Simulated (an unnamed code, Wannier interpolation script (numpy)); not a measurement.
# ZrIr: Hall response at cheaper and tighter settings, part 2 of 2

Aim: repeat the whole chain for ZrIr with tighter settings, and see what each step buys.

unnamed code; LDA, plane waves, spinors with spin–orbit coupling; Wannier interpolation.

So far. Step 7 (Berry-phase sums): The model follows the run's bands within 1.5 eV of the Fermi energy to 19 meV r.m.s. and 79 meV at worst, inside the 50 and 400 meV that were set as limits. Step 7 (Berry-phase sums): On the meshes from coarse to fine the spin Hall component z:xy at 300 K reads 600, 601 and 601 (hbar/e) S/cm. The last step changes it by under 1 %, so at the Fermi energy the sum has settled for this model.

## 8. The state with spin–orbit coupling, the unnamed code

Level of this step: LDA plane-wave DFT on spinors with spin-orbit coupling, PAW potentials (unnamed code).

The chain is run anew with the self-consistent mesh, the Wannier mesh and the top of the frozen window raised together, so their effects aren't told apart.

The input, input.yaml:

```yaml
crystal:
  lattice:
    - [3.318, 0.0, 0.0]
    - [0.0, 3.318, 0.0]
    - [0.0, 0.0, 3.318]
  atoms:
    - { symbol: Zr, position: [0.5, 0.5, 0.5] }
    - { symbol: Ir, position: [0.0, 0.0, 0.0] }
kpoints:
  mp_grid: { grid: [8, 8, 8] }
  band_path:
    path:
      - [0.0, 0.0, 0.0]
      - [0.0, 0.5, 0.0]
      - [0.5, 0.5, 0.0]
      - [0.0, 0.0, 0.0]
      - [0.5, 0.5, 0.5]
      - [0.0, 0.5, 0.0]
    npoints: 15
scf:
  occupations: { method: fermi_dirac, width: 0.05 }
  n_extra_bands: 25
  max_iter: 120
hamiltonian:
  xc: lda
magnetization:
  noncollinear: true
  spin_orbit: true
output:
  write_bands: true
  eigenvalues: true
checkpoint:
  write: ck
```

The run is started by

```sh
$ dft run input.yaml --threads 4 --pin off --max-ram 9216MiB --backend cpu --events-out ev --progress --plain --runs-dir out
```

Numbers of over 12 decimals in the logs are rounded to 6 here.

The program printed:

```text
[...]
Crystal: 2 atoms, lattice volume = 36.528 Å³
Basis set: ecut = 420 eV, 739 PW (Γ)
Bands: 54, of which v1, the nominal top of the filled ones, is band 29 counted from 1 (28 counted from 0)
Symmetry: 48 space group operations + 48 with time reversal
[...]
k-points: 35 of 512
Projection manifold: j_resolved (fully-relativistic pseudo-atomic orbitals)
[...]
k-point 0: bands = [... 25 lower, 16.1698, 16.7921, 16.7921, 20.0865, 20.0865, 20.0865, 20.0865, 22.8969, ... 21 higher]
  k-point 1: bands = [... 25 lower, 16.2102, 16.8065, 16.8065, 19.7480, 19.7480, 20.1874, 20.1874, 21.8037, ... 21 higher]
  k-point 2: bands = [... 25 lower, 16.2880, 16.9069, 16.9069, 18.9090, 18.9090, 20.0824, 20.0824, 20.5416, ... 21 higher]
  k-point 34: bands = [... 25 lower, 16.5668, 16.5668, 16.5668, 18.1996, 18.1996, 18.1996, 18.1996, 21.4210, ... 21 higher]
[key lines of the parts left out:]
SCF converged after 8 iterations
Magnetization: |M| = 0.0000 μB,  M = (+0.0000, +0.0000, +0.0000) μB
Free energy (F): -15773.767782 eV
Fermi energy:    18.732753 eV
```

The job ended after 5.1 s (4 threads of Intel Xeon Platinum 8488C (Sapphire Rapids), shared host; peak memory 0.6 GiB; 18 s of CPU time).

Read from the output:

```yaml
fermi_energy: 18.73 eV
```

The run, held to time reversal, converged; its Fermi energy lies at 18.73 eV on this program's zero.

Against the run before, the free energy moves by -0.054 meV an atom.

## 9. Wannier functions

The Wannier step is made anew for this run.

Trial orbitals: Zr 5s, Zr 5p, Zr 4d, Ir 6s, Ir 6p and Ir 5d (36 spinor functions). The windows are counted from the Fermi energy of the run before: outer to 35.9 eV above it, frozen to 4.0 eV.

input.yaml, the sections that differ from step 8:

```yaml
kpoints:
  mp_grid: { grid: [8, 8, 8] }
checkpoint:
  read: ck
output:
  wannier:
    kmesh: [5, 5, 5]
    projections:
      - { species: Zr, l: s, shell: 5 }
      - { species: Zr, l: p, shell: 5 }
      - { species: Zr, l: d, shell: 4 }
      - { species: Ir, l: s, shell: 6 }
      - { species: Ir, l: p, shell: 6 }
      - { species: Ir, l: d, shell: 5 }
    seedname: w
    disentanglement: { window: [10.47, 54.61], frozen_window: [10.47, 22.73] }
# crystal, scf, hamiltonian, magnetization: as in step 8
```

The program printed:

```text
[...]
Crystal: 2 atoms, lattice volume = 36.528 Å³
Basis set: ecut = 420 eV, 739 PW (Γ)
Bands: 54, of which v1, the nominal top of the filled ones, is band 29 counted from 1 (28 counted from 0)
Symmetry: 48 space group operations + 48 with time reversal
[...]
k-points: 35 of 512
Projection manifold: j_resolved (fully-relativistic pseudo-atomic orbitals)
[...]
k-point 0: bands = [... 25 lower, 16.1698, 16.7921, 16.7921, 20.0865, 20.0865, 20.0865, 20.0865, 22.8969, ... 21 higher]
  k-point 1: bands = [... 25 lower, 16.2102, 16.8065, 16.8065, 19.7480, 19.7480, 20.1874, 20.1874, 21.8037, ... 21 higher]
  k-point 2: bands = [... 25 lower, 16.2879, 16.9069, 16.9069, 18.9090, 18.9090, 20.0824, 20.0824, 20.5416, ... 21 higher]
  k-point 34: bands = [... 25 lower, 16.5668, 16.5668, 16.5668, 18.1995, 18.1995, 18.1995, 18.1995, 21.4209, ... 21 higher]
[key lines of the parts left out:]
SCF converged after 3 iterations
Magnetization: |M| = 0.0000 μB,  M = (+0.0000, +0.0000, +0.0000) μB
Free energy (F): -15773.767782 eV
Fermi energy:    18.732750 eV
```

The job ended after 13 s (4 threads; peak memory 1.1 GiB; 38 s of CPU time).

The run wrote the overlaps, projections and energies for the next step.

## 10. Berry-phase sums

The script again builds its own model from the overlaps and sums it.

The input, berry.in:

```
seed = w
model = projections
fermi_energy = 18.73275
temperature = 300
threads = 4
electrons = 13
meshes = 25 25 25  50 50 50  75 75 75
reduce_mesh = true
outer_window = 10.47 53.95
frozen_window = 10.47 22.73
subspace_iterations = 15
spread_steps = 150
start = atomic
l_leaves_out = 2 5  # p shells of the metals
broadening = 0.2
bands_file = bands.tsv
path = 0 0 0  0 0.5 0  0.5 0.5 0  0 0 0  0.5 0.5 0.5  0 0.5 0
check_window = 1.5
```

The run is started by

```sh
$ python berry.py berry.in
```

The program printed:

```text
Wannier interpolation of Berry-phase quantities

 bands 88, functions 36, k-points 125 (5 5 5), neighbours 6
 states in the outer window: 64 to 70; frozen: 16 to 22
 subspace: Omega_I = 35.8865 A^2 after 15 iterations; least singular value of the projections 5.87e-02; spread descent 150 steps; share on the trial orbitals 0.9875
 total spread 43.2074 A^2
   n      centre (A)                     spread (A^2)
   1    0.7695    1.6614    1.6590     1.4177
   2    2.5485    1.6571    1.6589     1.4174
   3    1.6590    1.6589    2.5486     1.4174
   4    1.6589    1.6590    0.7694     1.4173
   5    2.5486    1.6556    1.6590     1.4172
   6    0.7693    1.6613    1.6590     1.4174
[...]
sums are averaged over 96 operations of the point group (48 with time reversal)
 Fermi level of the model for 13 electrons at 300 K: 18.7270 eV (-6 meV from the typed one)

 bands on the path within 1.5 eV of the Fermi level: miss against the run's own, r.m.s. 11.3 meV, largest 42 meV (838 levels)
 model ready after 32 s

 anomalous Hall conductivity at the Fermi level (S/cm)
   mesh            T = 0: yz          zx          xy    |  T: yz          zx          xy       seconds   points summed
   25   25   25          0.0         0.0         0.0  |         0.0         0.0         0.0      12.9     15625
   50   50   50          0.0         0.0         0.0  |         0.0         0.0         0.0       6.1      7000
   75   75   75          0.0         0.0         0.0  |         0.0         0.0         0.0      12.1     15000
 mesh 25 25 25: spin Hall z:xy x:yz y:zx     626.3     626.3     626.3; orbital    1788.2    1788.2    1788.2; Nernst   0.000   0.000   0.000
 mesh 50 50 50: spin Hall z:xy x:yz y:zx     620.4     620.4     620.4; orbital    1782.9    1782.9    1782.9; Nernst   0.000   0.000   0.000
 mesh 75 75 75: spin Hall z:xy x:yz y:zx     620.2     620.2     620.2; orbital    1783.5    1783.5    1783.5; Nernst   0.000   0.000   0.000
 largest part removed by the averaging on the shifted mesh 25 25 25 (noise of model and mesh): ahc 1, shc 13, ohc 17

 at the Fermi level, T = 300 K: states below 12.999, density of states 1.892 /eV a cell
[...]
plasma energies xx yy zz (eV):    6.518    6.518    6.518
[...]
spin Hall conductivity ((hbar/e) S/cm); rows current, columns field
   x         0.0        0.0        0.0
             0.0        0.0      620.2
             0.0     -620.2        0.0
   y         0.0        0.0     -620.2
             0.0        0.0        0.0
           620.2        0.0        0.0
   z         0.0      620.2        0.0
          -620.2        0.0        0.0
             0.0        0.0        0.0
 orbital (atom-centred) Hall conductivity ((hbar/e) S/cm); rows current, columns field
   x         0.0        0.0        0.0
             0.0        0.0     1783.5
             0.0    -1783.5        0.0
   y         0.0        0.0    -1783.5
             0.0        0.0        0.0
          1783.5        0.0        0.0
   z         0.0     1783.5        0.0
         -1783.5        0.0        0.0
             0.0        0.0        0.0
[...]
done after 63 s
```

It took 63 s on 4 threads; peak memory 0.57 GiB; 2.7 min of CPU time.

The model follows the run's bands within 1.5 eV of the Fermi energy to 11 meV r.m.s. and 42 meV at worst, inside the 50 and 400 meV that were set as limits.

On the meshes from coarse to fine the spin Hall component z:xy at 300 K reads 626, 620 and 620 (hbar/e) S/cm. The last step changes it by under 1 %, so at the Fermi energy the sum has settled for this model.

## 11. Trends

| run | spin Hall conductivity ((hbar/e) S/cm) | miss along the path near the Fermi energy, r.m.s. (eV) | core-minutes |
| --- | --- | --- | --- |
| 420 eV, SCF 5×5×5, Wannier 4×4×4 | 558 | 0.0166 | 3.3 |
| 420 eV, SCF 6×6×6, Wannier 4×4×4 | 601 | 0.0190 | 3.3 |
| 420 eV, SCF 8×8×8, Wannier 5×5×5 | 620 | 0.0113 | 5.4 |

The runs together, line z:xy. Spin Hall conductivity, z:xy against shift of the Fermi energy, zero at the neutral filling; values in (hbar/e) S/cm:

| shift of the Fermi energy (eV) | 420 eV, SCF 5×5×5, Wannier 4×4×4 | 420 eV, SCF 6×6×6, Wannier 4×4×4 | 420 eV, SCF 8×8×8, Wannier 5×5×5 |
| --- | --- | --- | --- |
| -1.50 | 338 | 329 | 340 |
| -1.35 | 325 | 313 | 322 |
| -1.20 | 330 | 311 | 323 |
| -1.05 | 360 | 329 | 347 |
| -0.95 | 406 | 363 | 387 |
| -0.80 | 560 | 476 | 522 |
| -0.65 | 959 | 794 | 885 |
| -0.50 | 1187 | 1216 | 1244 |
| -0.35 | 896 | 985 | 1030 |
| -0.20 | 715 | 773 | 806 |
| -0.05 | 584 | 629 | 652 |
| 0.00 | 558 | 601 | 620 |
| 0.05 | 537 | 581 | 596 |
| 0.20 | 500 | 550 | 555 |
| 0.35 | 473 | 535 | 534 |
| 0.50 | 440 | 513 | 516 |
| 0.65 | 391 | 458 | 541 |
| 0.80 | 322 | 376 | 536 |
| 0.95 | 427 | 455 | 460 |
| 1.05 | 520 | 575 | 548 |
| 1.20 | 734 | 834 | 797 |
| 1.35 | 893 | 820 | 985 |
| 1.50 | 518 | 441 | 543 |

## 12. Outcome

```yaml
spin_hall_conductivity_z_xy_420_ev_scf_5x5x5_wannier_4x4x4: 558 (hbar/e) S/cm
spin_hall_conductivity_z_xy_420_ev_scf_6x6x6_wannier_4x4x4: 601 (hbar/e) S/cm
spin_hall_conductivity_z_xy_420_ev_scf_8x8x8_wannier_5x5x5: 620 (hbar/e) S/cm
```

What this shows: From the first to the last of the runs compared the spin Hall conductivity goes from 558 to 620 (hbar/e) S/cm, at 1.6 times the cost; the last two runs agree within 4 %. The key l_leaves_out is set in some of the runs alone, so the orbital Hall values in their logs rest on different operators. Some of the Wannier steps also ran the program's own minimisation, which adds to their cost and isn't used in the sums. Only the intrinsic part is computed; wherever there are carriers, scattering adds side-jump and skew parts of either sign.

[Logs and program files are shortened in this print: banners, set-up blocks, solver, clock and traceback lines can be left out without a mark of their own.]

[Logs are printed without paths, hosts, clocks, repeated set-up lines and the standing remarks that a program may print on its own settings, such as how far it seeks lower states.]

[Hosts, paths, dates, database ids (printed as entryN), source tags and the programs' standing remarks are cut or masked in the printed files.]

[Where a cell is said to come from a database of computed structures, the database is the Materials Project.]

[Lattice constants of own cells that a recipe calls measured were typed without a cited source.]
